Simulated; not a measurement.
# Where Cr_Si puts its levels in the gap of SiC (P6_3mc)

Charge states of Cr_Si in SiC (P6_3mc), set against the band edges. Model: a cell of 108 host atoms with 1 Si taken out and 1 Cr put in.

Method: place-levels on r2SCAN runs: charge-transition levels and formation energies with image-charge correction and potential alignment at the atomic sites; PAW set soft_1.

**Measured values to reproduce.**

For SiC, 6H (bulk crystal, literature), “Charge spill-out and work function of few-layer graphene on SiC(0001)” (2018, arxiv:1806.04908) quotes earlier work: band gap (indirect gap, experimental literature value) 3.03 eV [Literature value cited in passing in the theory part; temperature and measurement method …].

Report form: the programs' logs are mostly left out.

## Step 1: The structure

The cell holds 108 atoms: 53 Si, 54 C and 1 Cr. Cell: a = 9.236 Å, b = 9.236 Å, c = 15.108 Å, α = 90.0°, β = 90.0°, γ = 120.0°. It derives from SiC (space group P6_3mc). Nearest the centre at fractional (0.667, 0.667, 0.500): Cr101 at 0.00 Å, C71 at 1.89 Å, C107 at 1.89 Å, C59 at 1.89 Å, C104 at 1.89 Å, Si77 at 3.08 Å, Si53 at 3.08 Å, Si5 at 3.08 Å.

Screening for the image-charge correction: ε∞ = (7.09, 7.09, 7.35), ε0 = (10.43, 10.43, 10.95), computed on the host (DFPT, PBEsol, on the r2SCAN cell), and a cell off the functional's own equilibrium shifts the ionic part.

The cell's shortest repeat is 9.2 Å.

## Step 2: The runs of each charge state

Levels follow from differences of total energies between charge states, each relaxed by itself.

Each atom starts 0.05 Å or so off its site in a random direction: a symmetric start keeps its symmetry, and would miss off-centre moves and Jahn–Teller distortions. Forces are taken at one point at (¼, ¼, ¼). The cell holds 1 electron more than the neutral one, with a uniform background that keeps it neutral on the whole. The electron count is odd, so at least one spin is unpaired; this run locks the moment at 1 μB.

The sampling was tested on the host first: at the k-points planned (1x1x1 shifted 0.25 0.25 0.25) its energy lies -0.041 eV an atom from the dense-mesh value, a large miss, so this sampling is coarse for the host.

One of the inputs; charge, spin and start change from state to state.

Contents of qm1_M1.relax/input.yaml:

```yaml
crystal:
  lattice:
    - [3.07866498, 0.0, 0.0]
    - [-1.53933249, 2.66620208, 0.0]
    - [0.0, 0.0, 15.1078644]
  atoms:
    - { symbol: Si, position: [0.33333333, 0.66666667, 0.8329854] }
    - { symbol: Si, position: [0.66666667, 0.33333333, 0.3329854] }
    - { symbol: Si, position: [0.66666667, 0.33333333, 0.66650102] }
    - { symbol: Si, position: [0.33333333, 0.66666667, 0.16650102] }
    - { symbol: Si, position: [0.0, 0.0, 0.49972248] }
    - { symbol: Si, position: [0.0, 0.0, 0.99972248] }
    - { symbol: C, position: [0.0, 0.0, 0.87436694] }
    - { symbol: C, position: [0.0, 0.0, 0.37436694] }
    - { symbol: C, position: [0.33333333, 0.66666667, 0.70799668] }
    - { symbol: C, position: [0.66666667, 0.33333333, 0.20799668] }
    - { symbol: C, position: [0.66666667, 0.33333333, 0.54152848] }
    - { symbol: C, position: [0.33333333, 0.66666667, 0.04152848] }
  supercell: [3, 3, 1]
  defects: [{ substitution: { at: 100, symbol: Cr } }]
total_charge: -1
basis:
  ecutwfc: 500
  xc_grid: 2
hamiltonian:
  xc: r2scan
  pseudopotentials: { kind: paw, paw: { folder: soft_1 } }
kpoints:
  mp_grid: { grid: [1, 1, 1], shift: [0.25, 0.25, 0.25] }
magnetization:
  spin_polarized: true
  initial_magnetization: 1
  spin_locking: { lock_magnetization: hard }
scf:
  occupations: { method: fixed }
  max_iter: 60
output:
  forces: true
  charged_corrections:
    epsilon: [7.09, 7.09, 7.35]
    static_epsilon: [10.43, 10.43, 10.95]
relax:
  f_tol: 0.02
  max_steps: 80
  random_displacement: { amplitude: 0.05, seed: 210 }
checkpoint:
  write: "../qm1_M1.relax.run"
  compress: false
  write_wavefunctions: true
  write_every: 100000
```

Run with:

```sh
$ dft run input.yaml --threads 4 --pin off --max-ram 15073MiB --backend cpu --events-out ev --progress --plain --runs-dir out
```

The relaxed structure is kept and the sampling changed to a 2×2×2 shifted mesh.

The run of this state that the levels use, under r2SCAN:

Contents of qm1_M1.point/input.yaml:

```yaml
crystal:
  checkpoint: "../qm1_M1.relax.run"
  host: checkpoint
total_charge: -1
basis:
  ecutwfc: 500
  xc_grid: 2
hamiltonian:
  xc: r2scan
  pseudopotentials: { kind: paw, paw: { folder: soft_1 } }
kpoints:
  mp_grid: { grid: [2, 2, 2], shift: [0.5, 0.5, 0.5] }
magnetization:
  spin_polarized: true
  initial_magnetization: 1
  spin_locking: { lock_magnetization: hard }
scf:
  occupations: { method: fermi_dirac, width: 0.01 }
  max_iter: 60
output:
  forces: true
  eigenvalues: true
  charged_corrections:
    epsilon: [7.09, 7.09, 7.35]
    static_epsilon: [10.43, 10.43, 10.95]
    defect_position: [0.666667, 0.666667, 0.499722]
  eigenstates: { localisation: true }
  populations: true
  efg: {}
checkpoint:
  read: "../qm1_M1.relax.run"
  write: "../qm1_M1.point.run"
  compress: false
  write_wavefunctions: false
  write_every: 100000
```

Relaxations under r2SCAN at one point at (¼, ¼, ¼); times on 4 threads of Arm Neoverse V2, shared host:

```tsv
charge	moment (μB)	occupations	outcome	steps	largest displacement against the far atoms (Å)	time
−1	1	fixed	converged	6	0.09	7.5 min
0	0	fixed	converged	8	0.05	8.8 min
0	2	fixed	converged	5	0.07	6.3 min
+1	1	fixed	converged	7	0.05	7.7 min
```

Single points under r2SCAN at a 2×2×2 shifted mesh; times on 4 threads of Arm Neoverse V2, shared host:

```tsv
charge	moment (μB)	occupations	outcome	time
−1	1	fermi-dirac	converged	27 min
0	0	fermi-dirac	converged	3.9 min
0	2	fermi-dirac	converged	7.4 min
+1	1	fermi-dirac	converged	7.8 min
```

Distances (Å) from Cr101 to the nearest atoms after relaxation with r2SCAN:

```tsv
charge	moment (μB)	1.	2.	3.	4.	5.	6.
−1	1	C 1.94	C 1.96	C 1.96	C 1.99	Si 3.05	Si 3.06
0	0	C 1.91	C 1.92	C 1.92	C 1.94	Si 3.08	Si 3.08
0	2	C 1.93	C 1.95	C 1.95	C 1.95	Si 3.07	Si 3.07
+1	1	C 1.89	C 1.90	C 1.90	C 1.91	Si 3.09	Si 3.09
```

## Step 3: Placing the levels, r2SCAN

A charged cell interacts with its images and the background, and its potential has another zero than the host's. place-levels removes the first by a point-charge model, screened by the static dielectric constant since the ions have relaxed around the charge, and the second by comparing potentials at atoms far from the defect.

The host is a run of the defect-free crystal in the same cutoffs, grids and k-points, so that basis and sampling errors cancel in part in the differences. The host is run in a cell of 12 atoms on a matching mesh. Its band edges are searched through the zone by a band path, so the gap is smaller than, or equal to, that on the mesh. Chemical potentials are energies per atom of Si (diamond) and Cr (bcc, antiferromagnetic), run with the same functional and cutoff.

Contents of levels.point.yaml:

```yaml
host:
  run: host.point.run
states: [qm1_M1.point.run, q0.point.run, q0_M2.point.run, qp1_M1.point.run]
geometry_from:
  qm1_M1.point.run: qm1_M1.relax.run
  q0.point.run: q0.relax.run
  q0_M2.point.run: q0_M2.relax.run
  qp1_M1.point.run: qp1_M1.relax.run
  host.point.run: host.relax.run
chemical_potentials:
  Si:
    energy: -639.06578
    dataset: <sha256 of the dataset>
  Cr:
    energy: -3382.701291
    dataset: "<sha256 of the dataset>"
epsilon: [7.09, 7.09, 7.35]
static_epsilon: [10.43, 10.43, 10.95]
vertical:
  - { from: qm1_M1.point.run, to: qm1_M1.point_neutral.run }
  - { from: qp1_M1.point.run, to: qp1_M1.point_neutral.run }
```

Run with:

```sh
$ dft place-levels levels.point.yaml -- --threads 4 --pin off --max-ram 15073MiB
```

The job ended after 0.47 s (4 threads of Arm Neoverse V2, shared host).

Levels between the charges placed, in eV above the valence top:

```tsv
	gap (eV)	(+1/0)	(0/−1)
r2SCAN	2.37	0.01	2.45
```

Corrections by state:

```tsv
charge	moment (μB)	image terms and alignment (eV)	band filling (eV)	ε used	over the lowest of its charge, as the program ranks them, band filling apart (eV)
+1	1.0	0.214	-	principal values (10.43, 10.43, 10.95)	0.000
0	2.0	0.000	-	-	0.000
−1	1.0	0.068	-0.105	principal values (10.43, 10.43, 10.95)	0.000
0	0.0	0.000	-	-	1.488
```

The charged structures listed were also run neutral, and place-levels reads from each pair, by the potential or the spins, how wide the charge is by which they differ; that can be the carrier of either run.

```tsv
charge	rms radius (Å)	spread where it is widest against the cell (Å)	wide from (Å)	reading
+1	2.1	1.29	1.39	narrow
−1	3.4	1.80	1.39	wide
```

The neutral runs of these pairs need not share the spin of the lowest neutral state, and very wide values only mean spread over the cell.

From the program's caveats on the states, each cut to its opening words:

- charge +1 (1 μB), 0 (2 μB), −1 (1 μB): flagged: stability check not made
- charge −1 (1 μB): it parts from the run at its places by a charge that spreads by about 1.8 Å along one vector (1.4 Å or more is wide), by its potential at epsilon [7.09, 7.09, [...]
- charge −1 (1 μB): a band-filling correction moves a carrier to the host's band edge, which changes its energy by -0.105 eV
- charge −1 (1 μB): the host's ions (past the first shell or, of a walk that freed a part, those that it held) aren't shown at rest: they stand up to 0.016 Å off their sites, 0.30 [...]
- charge −1 (1 μB): its moments are held at its close (magnetization.spin_locking), by a field of 0.052 eV a Bohr magneton, and its energy and levels are of the state that this [...]
- charge −1 (1 μB): flagged: look outside group

The host's formation energy from the elements is -0.356 eV per atom; it sets how far the chemical potentials can move.

Formation energies (eV), C-rich (Δμ(C) = 0.00 eV, Δμ(Si) = -0.71 eV, Δμ(Cr) = 0.00 eV):

```tsv
charge	Fermi level at the valence top	at the conduction bottom
+1	1.71	4.08
0	1.72	1.72
−1	4.17	1.81
```

Formation energies (eV), Si-rich (Δμ(Si) = 0.00 eV, Δμ(C) = -0.71 eV, Δμ(Cr) = 0.00 eV):

```tsv
charge	Fermi level at the valence top	at the conduction bottom
+1	2.42	4.79
0	2.43	2.43
−1	4.89	2.52
```

## Step 4: Effect of the sampling

The relaxations' own energies give the levels at their sampling, for comparison.

Contents of levels.relax_mesh.yaml:

```yaml
host:
  run: host.relax.run
states: [qm1_M1.relax.run, q0.relax.run, q0_M2.relax.run, qp1_M1.relax.run]
chemical_potentials:
  Si:
    energy: -639.06578
    dataset: <sha256 of the dataset>
  Cr:
    energy: -3382.701291
    dataset: "<sha256 of the dataset>"
```

Run with:

```sh
$ dft place-levels levels.relax_mesh.yaml -- --threads 4 --pin off --max-ram 15073MiB
```

The job ended after 0.15 s (4 threads).

Levels between neighbouring charges, in eV above the valence top:

```tsv
	gap (eV)	(+1/0)	(0/−1)
one point at (¼, ¼, ¼)	2.38	0.08	2.47
a 2×2×2 shifted mesh	2.37	0.01	2.45
```

Going from one point at (¼, ¼, ¼) to a 2×2×2 shifted mesh moves the levels that carry no band-filling term by up to 0.07 eV and formation energies against the elements by up to 0.35 eV; band-filling terms, which differ between samplings, are in these energies.

## Step 5: Outcome

| Item | Value |
| --- | --- |
| gap of the host | 2.37 eV (r2SCAN) |
| level (plus 1/0) | 0.01 eV above the valence top |
| level (0/minus 1) | 2.45 eV above the valence top, past the conduction bottom (2.56 eV above the valence top without the band-filling term) |
| lowest of the charges placed, just above the valence top (0.02 eV) | 0 |
| lowest of the charges placed, just below the conduction bottom (0.02 eV) | 0 |
| lowest formation energy at mid-gap of the charges run, C-rich | 1.72 eV |
| lowest formation energy at mid-gap of the charges run, Si-rich | 2.43 eV |

In words: Of the charges placed (−1, 0 and +1), 0 is the lowest from 0.02 eV above the valence top to 0.02 eV below the conduction bottom, a gap of 2.37 eV. (+1/0) lies 0.01 eV from a band edge, less than the doubt on such levels. States placed: +1 at 1 μB; 0 at 2 μB and 0 μB; −1 at 1 μB. Other spin states or structures, where not listed, weren't placed. The program finds carriers beyond a band edge of the host and adds a band-filling term at charge −1 (-0.10 eV); steps to such a charge show no bound level, and a defect level inside a band would be read the same way. Cr is taken at its element; compounds, which aren't counted here, bound the chemical potentials and would shift these formation energies. Going from one point at (¼, ¼, ¼) to a 2×2×2 shifted mesh moves the levels that carry no band-filling term by up to 0.07 eV and formation energies against the elements by up to 0.35 eV; band-filling terms, which differ between samplings, are in these energies. What this leaves open: r2SCAN makes the gap too small and tends to spread out bound carriers; force components of up to 0.35 eV/Å remain in a run at the final settings.

Calculation against experiment:

```
                             quantity  measured           r2SCAN
band gap (least gap of the host) (eV)      3.03  2.37 (-0.66 eV)
```

Measured values from arxiv:1806.04908 (2018).

**Verdict.** The band gap is off by -0.66 eV: a clear miss. Local and semilocal functionals usually give gaps below the measured ones. Zero-point and thermal motion shift the measured gap.

[Logs are printed without paths, hosts, clocks, repeated set-up lines and the standing remarks that a program may print on its own settings, such as how far it seeks lower states.]

[Hosts, paths, dates, database ids (printed as entryN), source tags and the programs' standing remarks are cut or masked in the printed files.]

[Where a table of states has a column of steps, it counts the stored structures, which are thinned; the runs took as many ionic steps or more.]

[A defect's name tells the site on which it was built; relaxed atoms can leave that site.]

[For some hosts the program warned that the k-mesh of the response run may be too coarse for force constants and the static dielectric constant; such warnings are not shown here.]
